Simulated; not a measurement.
**Mn3ZnC: which magnetic order is lowest**

A self-consistent run ends on one state, which hangs on the start. Several orders of Mn3ZnC are therefore started and their energies compared.

Program: an electronic-structure code. Level of theory: PBEsol; plane-wave spin-polarised DFT, collinear, PAW, self-consistent single point; PAW set soft_1. Results are calculated unless marked as measured.

This is a report of a sequence of runs, with most program output left out.

## 1. The starting structure

It takes space group Pm-3m (No. 221, cubic). Conventional cell: a = 3.876 Å, b = 3.876 Å, c = 3.876 Å, α = 90.00°, β = 90.00°, γ = 90.00°. Nearest to Mn lie 2 C at 1.94 Å and 8 Mn at 2.74 Å and 4 Zn at 2.74 Å. Nearest to Zn lie 12 Mn at 2.74 Å. Nearest to C lie 6 Mn at 1.94 Å. Farther neighbours are not listed.

## 2. Run 1 (ferro +++)

The density is converged from the given moments; the state reached depends on that start.

All moments start parallel, the simplest order.

File input.yaml:

```yaml
crystal:
  lattice:
    - [3.875537, 0.0, 0.0]
    - [0.0, 3.875537, 0.0]
    - [0.0, 0.0, 3.875537]
  atoms:
    - { symbol: Mn, position: [0.0, 0.5, 0.5], spin: 3.5 }
    - { symbol: Mn, position: [0.5, 0.5, 0.0], spin: 3.5 }
    - { symbol: Mn, position: [0.5, 0.0, 0.5], spin: 3.5 }
    - { symbol: Zn, position: [0.0, 0.0, 0.0] }
    - { symbol: C, position: [0.5, 0.5, 0.5] }
magnetization:
  spin_polarized: true
kpoints:
  mp_grid: { grid: [10, 10, 10] }
hamiltonian:
  xc: pbesol
  pseudopotentials: { kind: paw, paw: { folder: soft_1 }, xc_functional: pbe }
scf:
  occupations: { method: fermi_dirac, width: 0.1 }
  lower_state_search: "off"
checkpoint:
  write: ground.run
  compress: false
  write_wavefunctions: false
  write_every: 100000
output:
  write_density: true
  write_potential: true
  elf: true
  volumetric_format: npy
```

The run is started by

```bash
dft run input.yaml --threads 4 --pin off --max-ram 8192MiB --backend cpu --events-out ev --progress --plain --runs-dir out
```

It took 6.3 s on 4 threads of Arm Neoverse V1, shared host; peak memory 0.49 GiB.

Site moment by atom:

```
atom  site moment (μB)
 Mn1              2.02
 Mn2              2.02
 Mn3              2.02
 Zn4             -0.07
  C5             -0.16
```

The run ends ferromagnetic, with moments up to 2.02 μB.

Spin density in the ac plane at fractional y = 0.500, with atoms of Mn and C within 0.2 Å of it.

Ten even steps from '_' (-0.1 e/Å³) to '@' (4.5 e/Å³), each cell a mean:
```
__________::==**==..________
____________..::..__________
____________________________
____________________________
....______________________..
**--..__________________..==
@@++..__________________::**
##==..__________________..==
::..______________________::
____________________________
____________________________
____________......__________
__________..==++--..________
__________::##@@**..________
```
Columns run along a (3.9 Å), rows up along c (3.9 Å). Atoms in or near the plane, at fractional coordinates: Mn at (0.00, 0.50), Mn at (0.50, 0.00), C at (0.50, 0.50).

Valence density in the ac plane at fractional y = 0.500, with atoms of Mn and C within 0.2 Å of it. It is the smooth field of the valence electrons, not physical close to the nuclei.

Values in e/Å³, 14 rows by 14 columns, each cell a mean:
```
 0  0  0  0  1  5 14 19 12  3  1  0  0  0
 0  0  0  0  1  2  5  7  4  1  0  0  0  0
 0  0  0  0  0  1  1  1  1  1  0  0  0  0
 1  1  0  0  0  1  1  1  1  0  0  0  0  1
 4  3  1  0  1  1  1  1  1  1  0  1  1  3
16 10  3  1  1  1  2  2  2  1  1  1  4 12
27 16  4  1  1  1  2  2  2  1  1  1  7 19
19 12  3  1  1  1  2  2  2  1  1  1  5 14
 7  4  1  1  1  1  1  1  1  1  1  1  2  5
 1  1  0  0  0  1  1  1  1  1  0  0  1  1
 0  0  0  0  0  1  1  1  1  0  0  0  0  0
 0  0  0  0  0  1  3  4  3  1  0  0  0  0
 0  0  0  0  1  4 12 16 10  3  1  0  0  0
 0  0  0  0  1  7 19 27 16  4  1  0  0  0
```
Columns run along a (3.9 Å), rows up along c (3.9 Å). Atoms in or near the plane, at fractional coordinates: Mn at (0.00, 0.50), Mn at (0.50, 0.00), C at (0.50, 0.50).

ELF in the ac plane at fractional y = 0.500, with atoms of Mn and C within 0.2 Å of it. It is the smooth field of the valence electrons, not physical close to the nuclei.

Ten even steps from '_' (0.05) to '@' (0.78), each cell a mean:
```
----::..::++%%@@##==::..----
------::..--++**++::..::----
..::::::::::::::::::::::::..
::::..::==++++++++++==::..::
++==::::**%%%%%%@@%%++::::==
%%##--::**@@++--**@@++::++##
@@%%==::##%%::__--%%++::**@@
@@##==::##%%==::++%%++::++%%
**++::::**@@%%%%@@%%++::--++
--::..::++**####****==::..::
....::--::::::::::::::::::..
::::--::..::====--::..::--::
----::..::++##%%##==::::----
==--::..--**@@@@%%++::..----
```
Columns run along a (3.9 Å), rows up along c (3.9 Å). Atoms in or near the plane, at fractional coordinates: Mn at (0.00, 0.50), Mn at (0.50, 0.00), C at (0.50, 0.50).

## 3. Run 2 (ferri ++−)

Now an order with opposed moments, at the same cutoff and smearing.

input.yaml, the sections that differ from step 2:

```yaml
crystal:
  lattice:
    - [3.875537, 0.0, 0.0]
    - [0.0, 3.875537, 0.0]
    - [0.0, 0.0, 3.875537]
  atoms:
    - { symbol: Mn, position: [0.0, 0.5, 0.5], spin: 3.5 }
    - { symbol: Mn, position: [0.5, 0.5, 0.0], spin: 3.5 }
    - { symbol: Mn, position: [0.5, 0.0, 0.5], spin: -3.5 }
    - { symbol: Zn, position: [0.0, 0.0, 0.0] }
    - { symbol: C, position: [0.5, 0.5, 0.5] }
# magnetization, kpoints, hamiltonian, scf, checkpoint: as in step 2
# output: removed
```

Wall time 15 s (4 threads); peak memory 0.68 GiB; 58 s of CPU time.

Site moment by atom:

```
atom  site moment (μB)
 Mn1              1.50
 Mn2              1.50
 Mn3             -2.07
 Zn4             -0.02
  C5             -0.03
```

The run ends ferrimagnetic, with moments up to 2.07 μB, 36.2 meV an atom above the first run in free energy.

## 4. Run 3 (antiferro q=(0,0,1/2) +−+−−+)

Wavevectors q are in fractions of the reciprocal vectors of the first cell as typed.

This order needs a doubled cell of 10 atoms.

input.yaml, the sections that differ from step 3:

```yaml
crystal:
  lattice:
    - [3.875537, 0.0, 0.0]
    - [0.0, 3.875537, 0.0]
    - [0.0, 0.0, 7.751074]
  atoms:
    - { symbol: Mn, position: [0.0, 0.5, 0.25], spin: 3.5 }
    - { symbol: Mn, position: [0.0, 0.5, 0.75], spin: -3.5 }
    - { symbol: Mn, position: [0.5, 0.5, 0.0], spin: 3.5 }
    - { symbol: Mn, position: [0.5, 0.5, 0.5], spin: -3.5 }
    - { symbol: Mn, position: [0.5, 0.0, 0.25], spin: -3.5 }
    - { symbol: Mn, position: [0.5, 0.0, 0.75], spin: 3.5 }
    - { symbol: Zn, position: [0.0, 0.0, 0.0] }
    - { symbol: Zn, position: [0.0, 0.0, 0.5] }
    - { symbol: C, position: [0.5, 0.5, 0.25] }
    - { symbol: C, position: [0.5, 0.5, 0.75] }
kpoints:
  mp_grid: { grid: [10, 10, 5] }
# magnetization, hamiltonian, scf, checkpoint: as in step 3
```

Wall time 33 s (4 threads); peak memory 0.99 GiB.

Site moment by atom:

```
atom  site moment (μB)
 Mn1              2.03
 Mn2             -2.03
 Mn3              1.59
 Mn4             -1.59
 Mn5             -2.03
 Mn6              2.03
 Zn7             -0.02
 Zn8              0.02
  C9              0.00
 C10              0.00
```

The run ends antiferromagnetic, with moments up to 2.03 μB, 22.5 meV an atom above the first run in free energy.

## 5. Start 4: antiferro q=(0,0,1/2) +−+−+−

A self-consistent run from these starting moments shows which magnetic state they lead to.

This order needs a doubled cell of 10 atoms.

Edit input.yaml of step 4 so:

```diff
@@ -10,4 +10,4 @@
     - { symbol: Mn, position: [0.5, 0.5, 0.5], spin: -3.5 }
-    - { symbol: Mn, position: [0.5, 0.0, 0.25], spin: -3.5 }
-    - { symbol: Mn, position: [0.5, 0.0, 0.75], spin: 3.5 }
+    - { symbol: Mn, position: [0.5, 0.0, 0.25], spin: 3.5 }
+    - { symbol: Mn, position: [0.5, 0.0, 0.75], spin: -3.5 }
     - { symbol: Zn, position: [0.0, 0.0, 0.0] }
```

Elapsed: 31 s, on 4 threads; peak memory 0.98 GiB.

The run ends antiferromagnetic, with moments up to 1.83 μB, 24.5 meV an atom above the first run in free energy.

## 6. Run 5 (antiferro q=(0,1/2,1/2) +−+−+−)

This order needs a doubled cell of 10 atoms.

This run holds the same structure in another cell (b 3.876 → 7.751 Å, c 7.751 → 5.481 Å, α 90.0 → 45.0°).

input.yaml, the sections that differ from step 5:

```yaml
crystal:
  lattice:
    - [3.875537, 0.0, 0.0]
    - [0.0, 7.751074, 0.0]
    - [0.0, 3.875537, 3.875537]
  atoms:
    - { symbol: Mn, position: [0.0, 0.0, 0.5], spin: 3.5 }
    - { symbol: Mn, position: [0.0, 0.5, 0.5], spin: -3.5 }
    - { symbol: Mn, position: [0.5, 0.25, 0.0], spin: 3.5 }
    - { symbol: Mn, position: [0.5, 0.75, 0.0], spin: -3.5 }
    - { symbol: Mn, position: [0.5, 0.75, 0.5], spin: 3.5 }
    - { symbol: Mn, position: [0.5, 0.25, 0.5], spin: -3.5 }
    - { symbol: Zn, position: [0.0, 0.0, 0.0] }
    - { symbol: Zn, position: [0.0, 0.5, 0.0] }
    - { symbol: C, position: [0.5, 0.0, 0.5] }
    - { symbol: C, position: [0.5, 0.5, 0.5] }
kpoints:
  mp_grid: { grid: [10, 5, 10] }
# magnetization, hamiltonian, scf, checkpoint: as in step 5
```

It took 58 s on 4 threads; peak memory 1.4 GiB.

The run ends antiferromagnetic, with moments up to 2.16 μB, 21.9 meV an atom above the first run in free energy.

## 7. The states side by side

Lowest of the starts tried; no proof of the ground state. Ranking, by row:

```
                   typed order        final state  order kept  energy over the lowest (meV an atom)  energy (meV a magnetic atom)  largest moment (μB)  net moment (μB a cell)  atoms
                     ferro +++      ferromagnetic         yes                                     0                             0                2.018                   6.735      5
antiferro q=(0,1/2,1/2) +-+-+-  antiferromagnetic         yes                                 21.88                         36.47                2.161                       0     10
  antiferro q=(0,0,1/2) +-+--+  antiferromagnetic         yes                                  22.5                         37.51                2.028                       0     10
  antiferro q=(0,0,1/2) +-+-+-  antiferromagnetic         yes                                 24.51                         40.86                1.827                       0     10
                     ferri ++-      ferrimagnetic         yes                                  36.2                         60.33                2.069                   0.993      5
```

## 8. Against a Heisenberg model

Couplings from a run on the lowest state (constrained moments), the nearest shells, then any above a tenth of the largest J:

```
 pair  distance (Å)  mean J (meV)  range within the shell (meV)
Mn–Mn          2.74         -5.81                             0
Mn–Mn          3.88         -8.84                           6.2
Mn–Mn          4.75          4.13                             0
Mn–Mn          5.48          2.05                           5.4
Mn–Mn          6.13         0.991                             0
Mn–Mn          6.71       -0.0357                             0
Mn–Mn          7.25        -0.198                             0
Mn–Mn          7.75         0.271                           1.3
```

With E = −Σ J e·e over ordered pairs, summed pair by pair out to 8.22 Å, the orders cost (meV a magnetic atom):

```
                   typed order  self-consistent  from the couplings
                     ferro +++              0.0                 0.0
antiferro q=(0,1/2,1/2) +-+-+-             36.5               -10.9
  antiferro q=(0,0,1/2) +-+--+             37.5                -6.8
  antiferro q=(0,0,1/2) +-+-+-             40.9                54.7
                     ferri ++-             60.3                36.2
```

## 9. Results

```yaml
lowest_state_found: ferromagnetic (typed ferro +++)
largest_site_moment_in_that_state: 2.02 μB
net_moment_a_cell_in_that_state: 6.74 μB
next_state: antiferromagnetic, 36.5 meV a magnetic atom higher
```

What this shows: Of the runs that finished, the ferromagnetic state from the start «ferro +++» lies lowest, with moments up to 2.02 μB, 36 meV a magnetic atom below the next, an antiferromagnetic state. A coupling run on the lowest state with moments reads a negative rotation (-253 meV a cell at q = (-0.50, -0.50, -0.50) of its cell, a point of a coarse mesh), so another order, collinear or not, may lie lower; for orders in the ranking the self-consistent energies outweigh this reading. The couplings rank the orders otherwise than the self-consistent runs; why was not tested.

**Limits.** Only free energies at a smearing of 0.1 eV are compared; with states at the Fermi level the differences shift at zero width. Only 5 distinct collinear end states were compared; further patterns, canted and longer-period orders are not in the ranking. The cell is a computed entry of a database, at its computed volume; whether it is the phase that this substance takes at low temperature was not checked, so the results belong to this structure alone. The program's own search for lower states was off in the run that this rests on.

[Logs and program files are shortened in this print: banners, set-up blocks, solver, clock and traceback lines can be left out without a mark of their own.]

[Logs are printed without paths, hosts, clocks, repeated set-up lines and the standing remarks that a program may print on its own settings, such as how far it seeks lower states.]

[Hosts, paths, dates, database ids (printed as entryN), source tags and the programs' standing remarks are cut or masked in the printed files.]

[Where a cell is said to come from a database of computed structures, the database is the Materials Project.]
